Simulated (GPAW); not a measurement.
Consider CaNi2P2 (I4/mmm).

```xyz
5
Lattice="-1.9447 1.9447 4.6556 1.9447 -1.9447 4.6556 1.9447 1.9447 -4.6556" Properties=species:S:1:pos:R:3 pbc="T T T"
Ni    1.9447    0.0000    2.3278
Ni    0.0000    1.9447    2.3278
Ca    0.0000    0.0000    0.0000
P     0.0000    0.0000    3.4974
P     0.0000    0.0000    5.8138
```

Absorber: atom 1, with 4 P at 2.27 Å (tetrahedral, site symmetry -4m2). Method: GPAW, LDA, excited-electron core hole (neutral cell), 10-atom cell with 5.4 Å between holes, 4×4×4 k points, dipole transitions, Gaussian full width 1.44 eV up to 4 eV, rising linearly to 3.5 eV at 25 eV.

**Question.** Where do the maxima of the Ni K edge fall?

Main maxima up to 30 eV above the zero (height): 4.0 eV (0.82), 8.4 eV (1.29), 13.8 eV (1.49) and 29.4 eV (1.70). A K edge sees empty p states, which here mix into the lowest empty bands, so that weight starts at the zero. The total-energy difference is 8312.13 eV. The tabulated edge of the element is 8333 eV. The functional leaves an error in such absolute values: in the free atom LDA prices this hole 17.6 eV below PBE (computed apart), and PBE is itself good to a few eV.

The Ni K spectrum (energy from the lowest empty level; intensity scaled to a mean of 1 over the first 20 eV; polarised curves are means over the symmetry-equivalent atoms):

```
E (eV)  isotropic  ε ⊥ c  ε ∥ c
  -2.0       0.00   0.00   0.00
  -1.5       0.00   0.00   0.00
  -1.0       0.02   0.02   0.03
  -0.5       0.08   0.07   0.10
   0.0       0.18   0.16   0.21
   0.5       0.28   0.28   0.27
   1.0       0.35   0.39   0.25
   1.5       0.36   0.42   0.25
   2.0       0.36   0.36   0.35
   2.5       0.43   0.38   0.53
   3.0       0.60   0.55   0.72
   3.5       0.76   0.74   0.80
   4.0       0.82   0.83   0.79
   4.5       0.79   0.81   0.75
   5.0       0.72   0.74   0.70
   5.5       0.69   0.71   0.64
   6.0       0.76   0.81   0.65
   6.5       0.92   0.99   0.79
   7.0       1.07   1.10   1.02
   7.5       1.19   1.13   1.30
   8.0       1.27   1.14   1.52
   8.5       1.29   1.15   1.55
   9.0       1.24   1.15   1.41
   9.5       1.17   1.15   1.21
  10.0       1.13   1.17   1.03
  10.5       1.10   1.19   0.92
  11.0       1.08   1.20   0.86
  11.5       1.09   1.19   0.89
  12.0       1.13   1.20   1.00
  12.5       1.24   1.27   1.19
  13.0       1.37   1.36   1.40
  13.5       1.47   1.43   1.54
  14.0       1.48   1.43   1.60
  14.5       1.43   1.35   1.58
  15.0       1.34   1.24   1.54
  15.5       1.27   1.16   1.49
  16.0       1.22   1.12   1.42
  16.5       1.19   1.12   1.34
  17.0       1.17   1.14   1.23
  17.5       1.15   1.16   1.13
  18.0       1.13   1.18   1.03
  18.5       1.11   1.19   0.95
  19.0       1.08   1.18   0.89
  19.5       1.05   1.16   0.83
  20.0       1.02   1.13   0.80
  20.5       0.99   1.09   0.78
  21.0       0.97   1.06   0.78
  21.5       0.97   1.05   0.80
  22.0       0.98   1.05   0.84
  22.5       0.99   1.05   0.88
  23.0       1.01   1.05   0.92
  23.5       1.01   1.03   0.97
  24.0       1.01   1.01   1.01
  24.5       1.01   0.99   1.05
  25.0       1.03   0.99   1.10
  25.5       1.07   1.03   1.16
  26.0       1.14   1.10   1.24
  26.5       1.24   1.19   1.32
  27.0       1.34   1.31   1.41
  27.5       1.45   1.42   1.49
  28.0       1.54   1.54   1.56
  28.5       1.63   1.64   1.61
  29.0       1.68   1.71   1.62
  29.5       1.70   1.74   1.61
  30.0       1.67   1.71   1.58
  30.5       1.60   1.64   1.53
  31.0       1.51   1.52   1.48
  31.5       1.40   1.39   1.42
  32.0       1.29   1.26   1.36
```

The hole lies in one spin channel, while the script sums the empty states of both and takes the lower zero; where the two channels are split, this blurs and shifts the curve. Quadrupole 1s→3d transitions, which feed the pre-edge, are not in the dipole spectrum. The starting moments shrank to 0.00 μB or less, so this is hardly a magnetic state. The holes are only 5.4 Å apart, so the shape is probably not converged with cell size; no larger cell was run here. The mesh is coarse (0.33 Å⁻¹ between points), so small maxima may be mesh ripples. Lifetime broadening is put in by hand, and intensities beyond about 20 eV depend on it and on the partial waves. The structure is a computed Materials Project entry and may be a hypothetical form.

Wall times of the underlying runs (GPAW, LDA, spin-polarised, CaNi2P2, cutoff 430 eV), all on 4 MPI ranks of AMD EPYC 9R45 (Zen 5), shared host:

| run | atoms | k-mesh | spectrum's k-mesh | empty bands | core hole | wall time |
| --- | --- | --- | --- | --- | --- | --- |
| SCF | 5 | 9×9×9 | – | – | – | 37 s |
| core-level spectrum | 10 | 4×4×3 | 4×4×4 | 107 | XCH | 82 s |

[Banner, clock and machine lines of the logs are left out without a mark of their own.]

[Logs are printed without paths, hosts, clocks, repeated set-up lines and the standing remarks that a program may print on its own settings, such as how far it seeks lower states.]

[Hosts, paths, dates, database ids (printed as entryN), source tags and the programs' standing remarks are cut or masked in the printed files.]

[Lists of maxima count a maximum above −3 eV only where it reaches 4 % of the highest in the window and stands out from its surroundings by 2 % of it (1.5 % where it reaches 55 %); shoulders and weaker maxima are passed over, and of the rest the first, up to two pre-edge ones and the few strongest are named.]
